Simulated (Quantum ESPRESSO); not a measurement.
# HfPbO3 (Pm-3m): modes at Γ and the response to a field, part 2 of 3

Aim: the zone-centre modes of HfPbO3 (Pm-3m).

Quantum ESPRESSO 7.5; DFT LDA, scalar-relativistic, plane waves, PseudoDojo norm-conserving pseudopotentials.

So far. Step 2 (A first look): A gap of 2.3 eV opens on this mesh, so the crystal is taken as an insulator; the start stands at -11 GPa. Step 4 (Self-consistent run for the response): The cell stands at -0.004 GPa, close enough for phonons. The relaxed cell has a = 4.063 Å (conventional setting).

## Step 5: Zone-centre response

At q = 0 one unit cell holds all displacements; symmetry groups them into irreducible representations that are solved one by one. The response to a field gives ε∞ and the Born charges, which polar modes need.

ph.in reads:

```
phonons
&INPUTPH
  prefix = 'x'
  outdir = './tmp'
  fildyn = 'g.dyn'
  tr2_ph = 1.0d-18
  epsil  = .true.
/
0.000000000000 0.000000000000 0.000000000000
```

Launch:

```sh
$ OMP_NUM_THREADS=1 mpirun -n 4 ph.x -nk 4 -in ph.in > ph.out
```

Log:

```text
[banners, grids, parts of the stress and lines that vanish by symmetry left out]
[banner, memory and clock lines left out]
Program PHONON v.7.5

     ./tmp/x.save/

     IMPORTANT: XC functional enforced from input :
     Exchange-correlation= PW
                           (   1   4   0   0   0   0   0)
     Any further DFT definition will be discarded
     Please, verify this is what you really want

     G-vector sticks info

     Reading collected, re-writing distributed wavefunctions in ./tmp/

     Number and degeneracy of irreps per q-point
       N         xq(1)         xq(2)         xq(3)   N irreps
       1   0.000000000   0.000000000   0.000000000       5
        3   3   3   3   3

     Calculation of q =    0.0000000   0.0000000   0.0000000

     phonons

     bravais-lattice index     =            1
     lattice parameter (alat)  =       7.6786  a.u.
     unit-cell volume          =     452.7316 (a.u.)^3
     number of atoms/cell      =            5
     number of atomic types    =            3
     kinetic-energy cut-off    =      92.0000  Ry
     charge density cut-off    =     368.0000  Ry
     convergence threshold     =      1.0E-18
     beta                      =       0.7000
     number of iterations used =            4
     Exchange-correlation= PW
                           (   1   4   0   0   0   0   0)

     celldm(1)=    7.67857  celldm(2)=    0.00000  celldm(3)=    0.00000
     celldm(4)=    0.00000  celldm(5)=    0.00000  celldm(6)=    0.00000

     crystal axes: (cart. coord. in units of alat)
               a(1) = (  1.0000  0.0000  0.0000 )
               a(2) = (  0.0000  1.0000  0.0000 )
               a(3) = (  0.0000  0.0000  1.0000 )

     reciprocal axes: (cart. coord. in units 2 pi/alat)
               b(1) = (  1.0000  0.0000  0.0000 )
               b(2) = (  0.0000  1.0000  0.0000 )
               b(3) = (  0.0000  0.0000  1.0000 )

     Atoms inside the unit cell:

     Cartesian axes

     site n.  atom      mass           positions (alat units)
        1  Hf    178.4900   tau(    1) = (    0.50000    0.50000    0.50000  )
        2  Pb    207.2000   tau(    2) = (    0.00000    0.00000    0.00000  )
        3  O      15.9990   tau(    3) = (    0.00000    0.50000    0.50000  )
        4  O      15.9990   tau(    4) = (    0.50000    0.00000    0.50000  )
        5  O      15.9990   tau(    5) = (    0.50000    0.50000    0.00000  )

     Computing dynamical matrix for
                    q = (   0.0000000   0.0000000   0.0000000 )

     49 Sym.Ops. (with q -> -q+G )

     G cutoff =  549.6024  (  54171 G-vectors)     FFT grid: ( 48, 48, 48)
     number of k points=    35
                       cart. coord. in units 2pi/alat
        k(    1) = (   0.0000000   0.0000000   0.0000000), wk =   0.0039062
        k(    2) = (   0.0000000   0.0000000   0.1250000), wk =   0.0234375
        k(    3) = (   0.0000000   0.0000000   0.2500000), wk =   0.0234375
        [... further k-points left out ...]

     PseudoPot. # 1 for Hf read from file:
     ./pseudo/Hf.upf
     Pseudo is Norm-conserving + core correction, Zval = 12.0

     PseudoPot. # 2 for Pb read from file:
     ./pseudo/Pb.upf
     Pseudo is Norm-conserving + core correction, Zval = 14.0

     PseudoPot. # 3 for O  read from file:
     ./pseudo/O.upf
     Pseudo is Norm-conserving + core correction, Zval =  6.0

     Mode symmetry, O_h (m-3m)  point group:

     Electric field:
     Dielectric constant
     Born effective charges as d Force / d E

     Atomic displacements:
     There are    5 irreducible representations

     Representation     1      3 modes -  To be done

     Representation     2      3 modes -  To be done

     Representation     3      3 modes -  To be done

     Representation     4      3 modes -  To be done

     Representation     5      3 modes -  To be done

     Alpha used in Ewald sum =   2.8000

     Electric Fields Calculation

      iter #   1   av.it.:   8.3
      thresh= 1.000E-02 alpha_mix =  0.700 |ddv_scf|^2 =  1.215E-07

      [... iterations left out ...]
      iter #   9   av.it.:  15.6
      thresh= 1.837E-10 alpha_mix =  0.700 |ddv_scf|^2 =  1.812E-19

     End of electric fields calculation

          Dielectric constant in cartesian axis

          (       6.652552090       0.000000000       0.000000000 )
          (       0.000000000       6.652552090       0.000000000 )
          (       0.000000000       0.000000000       6.652552090 )

          Effective charges (d Force / dE) in cartesian axis without acoustic sum rule applied (asr)

           atom    1  Hf    Mean Z*:        5.69660
      Ex  (        5.69660        0.00000        0.00000 )
      Ey  (        0.00000        5.69660        0.00000 )
      Ez  (        0.00000        0.00000        5.69660 )
           atom    2  Pb    Mean Z*:        3.91796
      Ex  (        3.91796        0.00000        0.00000 )
      Ey  (        0.00000        3.91796        0.00000 )
      Ez  (        0.00000        0.00000        3.91796 )
           atom    3  O     Mean Z*:       -3.20531
      Ex  (       -4.58944        0.00000        0.00000 )
      Ey  (        0.00000       -2.51325        0.00000 )
      Ez  (        0.00000        0.00000       -2.51325 )
           atom    4  O     Mean Z*:       -3.20531
      Ex  (       -2.51325        0.00000        0.00000 )
      Ey  (        0.00000       -4.58944        0.00000 )
      Ez  (        0.00000        0.00000       -2.51325 )
           atom    5  O     Mean Z*:       -3.20531
      Ex  (       -2.51325        0.00000        0.00000 )
      Ey  (        0.00000       -2.51325        0.00000 )
      Ez  (        0.00000        0.00000       -4.58944 )

          Effective charges Sum: Mean:       -0.00138
             -0.00138        0.00000        0.00000
              0.00000       -0.00138        0.00000
              0.00000        0.00000       -0.00138

          Effective charges (d Force / dE) in cartesian axis with asr applied:
           atom    1  Hf    Mean Z*:        5.69688
      E*x (        5.69688        0.00000        0.00000 )
      E*y (        0.00000        5.69688        0.00000 )
      E*z (        0.00000        0.00000        5.69688 )
           atom    2  Pb    Mean Z*:        3.91824
      E*x (        3.91824        0.00000        0.00000 )
      E*y (        0.00000        3.91824        0.00000 )
      E*z (        0.00000        0.00000        3.91824 )
           atom    3  O     Mean Z*:       -3.20504
      E*x (       -4.58916        0.00000        0.00000 )
      E*y (        0.00000       -2.51298        0.00000 )
      E*z (        0.00000        0.00000       -2.51298 )
           atom    4  O     Mean Z*:       -3.20504
      E*x (       -2.51298        0.00000        0.00000 )
      E*y (        0.00000       -4.58916        0.00000 )
      E*z (        0.00000        0.00000       -2.51298 )
           atom    5  O     Mean Z*:       -3.20504
      E*x (       -2.51298        0.00000        0.00000 )
      E*y (        0.00000       -2.51298        0.00000 )
      E*z (        0.00000        0.00000       -4.58916 )

     Representation #   1 modes #   1   2   3

     Self-consistent Calculation

      iter #   1   av.it.:   8.0
      thresh= 1.000E-02 alpha_mix =  0.700 |ddv_scf|^2 =  5.247E-07

      [... iterations left out ...]
      iter #   8   av.it.:  16.1
      thresh= 2.089E-09 alpha_mix =  0.700 |ddv_scf|^2 =  5.639E-19

     End of self-consistent calculation

     Convergence has been achieved

     Representation #   2 modes #   4   5   6

     Self-consistent Calculation

      iter #   1   av.it.:   8.2
      thresh= 1.000E-02 alpha_mix =  0.700 |ddv_scf|^2 =  1.812E-06

      [... iterations left out ...]
      iter #   9   av.it.:  15.0
      thresh= 5.577E-10 alpha_mix =  0.700 |ddv_scf|^2 =  2.727E-19

     End of self-consistent calculation

     Convergence has been achieved

     Representation #   3 modes #   7   8   9

     Self-consistent Calculation

      iter #   1   av.it.:   8.3
      thresh= 1.000E-02 alpha_mix =  0.700 |ddv_scf|^2 =  8.757E-07

      [... iterations left out ...]
      iter #   9   av.it.:  15.5
      thresh= 2.421E-10 alpha_mix =  0.700 |ddv_scf|^2 =  1.972E-19

     End of self-consistent calculation

     Convergence has been achieved

     Representation #   4 modes #  10  11  12

     Self-consistent Calculation

      iter #   1   av.it.:   7.9
      thresh= 1.000E-02 alpha_mix =  0.700 |ddv_scf|^2 =  5.548E-07

      [... iterations left out ...]
      iter #   9   av.it.:  15.5
      thresh= 2.516E-10 alpha_mix =  0.700 |ddv_scf|^2 =  1.981E-19

     End of self-consistent calculation

     Convergence has been achieved

     Representation #   5 modes #  13  14  15

     Self-consistent Calculation

      iter #   1   av.it.:   7.7
      thresh= 1.000E-02 alpha_mix =  0.700 |ddv_scf|^2 =  1.920E-07

      [... iterations left out ...]
      iter #   7   av.it.:  16.0
      thresh= 2.121E-10 alpha_mix =  0.700 |ddv_scf|^2 =  6.564E-20

     End of self-consistent calculation

     Convergence has been achieved

     Number of q in the star =    1
     List of q in the star:
          1   0.000000000   0.000000000   0.000000000

          Dielectric constant in cartesian axis

          (       6.652552090       0.000000000       0.000000000 )
          (       0.000000000       6.652552090       0.000000000 )
          (       0.000000000       0.000000000       6.652552090 )

          Effective charges (d Force / dE) in cartesian axis without acoustic sum rule applied (asr)

           atom    1  Hf    Mean Z*:        5.69660
      Ex  (        5.69660        0.00000        0.00000 )
      Ey  (        0.00000        5.69660        0.00000 )
      Ez  (        0.00000        0.00000        5.69660 )
           atom    2  Pb    Mean Z*:        3.91796
      Ex  (        3.91796        0.00000        0.00000 )
      Ey  (        0.00000        3.91796        0.00000 )
      Ez  (        0.00000        0.00000        3.91796 )
           atom    3  O     Mean Z*:       -3.20531
      Ex  (       -4.58944        0.00000        0.00000 )
      Ey  (        0.00000       -2.51325        0.00000 )
      Ez  (        0.00000        0.00000       -2.51325 )
           atom    4  O     Mean Z*:       -3.20531
      Ex  (       -2.51325        0.00000        0.00000 )
      Ey  (        0.00000       -4.58944        0.00000 )
      Ez  (        0.00000        0.00000       -2.51325 )
           atom    5  O     Mean Z*:       -3.20531
      Ex  (       -2.51325        0.00000        0.00000 )
      Ey  (        0.00000       -2.51325        0.00000 )
      Ez  (        0.00000        0.00000       -4.58944 )

          Effective charges Sum: Mean:       -0.00138
             -0.00138        0.00000        0.00000
              0.00000       -0.00138        0.00000
              0.00000        0.00000       -0.00138

          Effective charges (d Force / dE) in cartesian axis with asr applied:
           atom    1  Hf    Mean Z*:        5.69688
      E*x (        5.69688        0.00000        0.00000 )
      E*y (        0.00000        5.69688        0.00000 )
      E*z (        0.00000        0.00000        5.69688 )
           atom    2  Pb    Mean Z*:        3.91824
      E*x (        3.91824        0.00000        0.00000 )
      E*y (        0.00000        3.91824        0.00000 )
      E*z (        0.00000        0.00000        3.91824 )
           atom    3  O     Mean Z*:       -3.20504
      E*x (       -4.58916        0.00000        0.00000 )
      E*y (        0.00000       -2.51298        0.00000 )
      E*z (        0.00000        0.00000       -2.51298 )
           atom    4  O     Mean Z*:       -3.20504
      E*x (       -2.51298        0.00000        0.00000 )
      E*y (        0.00000       -4.58916        0.00000 )
      E*z (        0.00000        0.00000       -2.51298 )
           atom    5  O     Mean Z*:       -3.20504
      E*x (       -2.51298        0.00000        0.00000 )
      E*y (        0.00000       -2.51298        0.00000 )
      E*z (        0.00000        0.00000       -4.58916 )

     Diagonalizing the dynamical matrix

     q = (    0.000000000   0.000000000   0.000000000 )

 **************************************************************************
     freq (    1) =      -3.583554 [THz] =    -119.534506 [cm-1]
     freq (    2) =      -3.583554 [THz] =    -119.534506 [cm-1]
     freq (    3) =      -3.583554 [THz] =    -119.534506 [cm-1]
     freq (    4) =      -0.049485 [THz] =      -1.650626 [cm-1]
     freq (    5) =      -0.049485 [THz] =      -1.650626 [cm-1]
     freq (    6) =      -0.049485 [THz] =      -1.650626 [cm-1]
     freq (    7) =       3.292004 [THz] =     109.809420 [cm-1]
     freq (    8) =       3.292004 [THz] =     109.809420 [cm-1]
     freq (    9) =       3.292004 [THz] =     109.809420 [cm-1]
     freq (   10) =       4.320704 [THz] =     144.123170 [cm-1]
     freq (   11) =       4.320704 [THz] =     144.123170 [cm-1]
     freq (   12) =       4.320704 [THz] =     144.123170 [cm-1]
     freq (   13) =      17.878135 [THz] =     596.350400 [cm-1]
     freq (   14) =      17.878135 [THz] =     596.350400 [cm-1]
     freq (   15) =      17.878135 [THz] =     596.350400 [cm-1]
 **************************************************************************

     Mode symmetry, O_h (m-3m)  point group:

     freq (   1-   3) =       -119.5  [cm-1]   --> T_1u G_15  G_4- I
     freq (   4-   6) =         -1.7  [cm-1]   --> T_1u G_15  G_4- I
     freq (   7-   9) =        109.8  [cm-1]   --> T_2u G_25  G_5-
     freq (  10-  12) =        144.1  [cm-1]   --> T_1u G_15  G_4- I
     freq (  13-  15) =        596.4  [cm-1]   --> T_1u G_15  G_4- I
```

Wall time 25 min (4 MPI ranks of Arm Neoverse V1, shared host).

Numbers from this step:

* miss of the charge sum rule: 0.001380 e
* largest acoustic frequency at the zone centre before the sum rule: -1.65 cm⁻¹
* highest optical zone-centre mode (no LO-TO term): 596.4 cm⁻¹
* lowest optical zone-centre mode: -119.5 cm⁻¹
* mean high-frequency dielectric constant: 6.653
* largest Born charge in size (third of the trace): 5.697 e

Born charge (rows field, columns displacement), before the sum rule (e), principal values of the symmetric part by kind of site:

| atom | atoms with these values | low | middle | high | mean |
| --- | --- | --- | --- | --- | --- |
| Hf1 | 1 | 5.70 | 5.70 | 5.70 | 5.70 |
| Pb2 | 1 | 3.92 | 3.92 | 3.92 | 3.92 |
| O3 | 3 | -4.59 | -2.51 | -2.51 | -3.21 |

In full for Pb2:

```
3.92 0.00 0.00
0.00 3.92 0.00
0.00 0.00 3.92
```

High-frequency dielectric tensor:

```
6.65 0.00 0.00
0.00 6.65 0.00
0.00 0.00 6.65
```

The acoustic modes at Γ come out as far as 1.6 cm⁻¹ from zero, where they should vanish, a small numerical error; the Born charges miss their sum rule by 0.0014 e, which is good. The lowest optical mode is imaginary, 120i cm⁻¹, an instability at this level and on this k mesh.

## Step 6: Zone-centre analysis

A rigid shift of the crystal must cost nothing, but grids and finite bases break this; the acoustic sum rule is imposed before the matrix is diagonalised again. With Born charges the intensities follow; a static dielectric tensor has no meaning with imaginary modes.

dynmat.in reads:

```
&INPUT
  fildyn = 'g.dyn'
  asr    = 'simple'
  fileig = 'dynmat.eig'
  lperm  = .true.
/
```

Launch:

```sh
$ dynmat.x -in dynmat.in > dynmat.out
```

Log:

```text
[banner, memory and clock lines left out]
Program DYNMAT v.7.5

     Reading Dynamical Matrix from file g.dyn
     ...Force constants read
     ...epsilon and Z* read
     A direction for q was not specified:TO-LO splitting will be absent

     Polarizability (A^3 units)
     multiply by 0.346719 for Clausius-Mossotti correction
        30.177199    0.000000    0.000000
         0.000000   30.177199    0.000000
         0.000000    0.000000   30.177199

     IR activities are in (D/A)^2/amu units

# mode   [cm-1]    [THz]      IR
    1   -119.45   -3.5810   22.8213
    2   -119.45   -3.5810   22.8213
    3   -119.45   -3.5810   22.8213
    4      0.00    0.0000    0.0000
    5      0.00    0.0000    0.0000
    6      0.00    0.0000    0.0000
    7    109.96    3.2966    0.0000
    8    109.96    3.2966    0.0000
    9    109.96    3.2966    0.0000
   10    144.16    4.3217   11.3186
   11    144.16    4.3217   11.3186
   12    144.16    4.3217   11.3186
   13    596.37   17.8786   20.3475
   14    596.37   17.8786   20.3475
   15    596.37   17.8786   20.3475

Electronic dielectric permittivity tensor (relative, adimensional)
         6.652552    0.000000    0.000000
         0.000000    6.652552    0.000000
         0.000000    0.000000    6.652552

 ... with zone-center polar mode contributions
        25.786844   -0.000000   -0.000000
        -0.000000   25.786844    0.000000
        -0.000000    0.000000   25.786844

[end of the log left out, with the tail of the file of modes that dynmat.x writes under the same name]
```

It took 0.46 s on 1 thread.

Unit eigenvectors of the mass-weighted matrix after the sum rule; no LO-TO term. Modes at Γ, with each element's share of the kinetic energy (negative means imaginary):

| mode | frequency (cm⁻¹) | Hf % | Pb % | O % |
| --- | --- | --- | --- | --- |
| 1 | -119.4 | 5 | 33 | 62 |
| 2 | -119.4 | 5 | 33 | 62 |
| 3 | -119.4 | 5 | 33 | 62 |
| 4 | 0.0 | 41 | 48 | 11 |
| 5 | 0.0 | 41 | 48 | 11 |
| 6 | 0.0 | 41 | 48 | 11 |
| 7 | 110.0 | 0 | 0 | 100 |
| 8 | 110.0 | 0 | 0 | 100 |
| 9 | 110.0 | 0 | 0 | 100 |
| 10 | 144.2 | 51 | 20 | 29 |
| 11 | 144.2 | 51 | 20 | 29 |
| 12 | 144.2 | 51 | 20 | 29 |
| 13 | 596.4 | 3 | 0 | 97 |
| 14 | 596.4 | 3 | 0 | 97 |
| 15 | 596.4 | 3 | 0 | 97 |

Displacements in mode 1 (-119.4 cm⁻¹), the largest set to 1:
```
Hf1  0.00 -0.01 -0.13
Pb2  0.00  0.02  0.30
O3   0.00 -0.07 -1.00
O4   0.00 -0.03 -1.00
O5   0.00 -0.07 -0.43
```

Displacements in mode 10 (144.2 cm⁻¹), the largest set to 1:
```
Hf1 -0.16  0.56  0.09
Pb2  0.09 -0.32 -0.05
O3   0.02 -1.00 -0.15
O4   0.28 -0.09 -0.15
O5   0.28 -1.00 -0.01
```

Degenerate modes summed, no LO-TO term; imaginary modes left out. Infrared lines, with heights relative to the strongest:

| position (cm⁻¹) | lines merged | IR intensity, relative |
| --- | --- | --- |
| 110 | 3 | 0.0 |
| 144 | 3 | 56 |
| 596 | 3 | 100 |

The rule moves no optical mode by more than 0.2 cm⁻¹.

(Part 2 of 3 ends here.)

[Host names and launcher messages were left out of these logs when they were recorded.]

[Logs are printed without paths, hosts, clocks, repeated set-up lines and the standing remarks that a program may print on its own settings, such as how far it seeks lower states.]

[Hosts, paths, dates, database ids (printed as entryN), source tags and the programs' standing remarks are cut or masked in the printed files.]
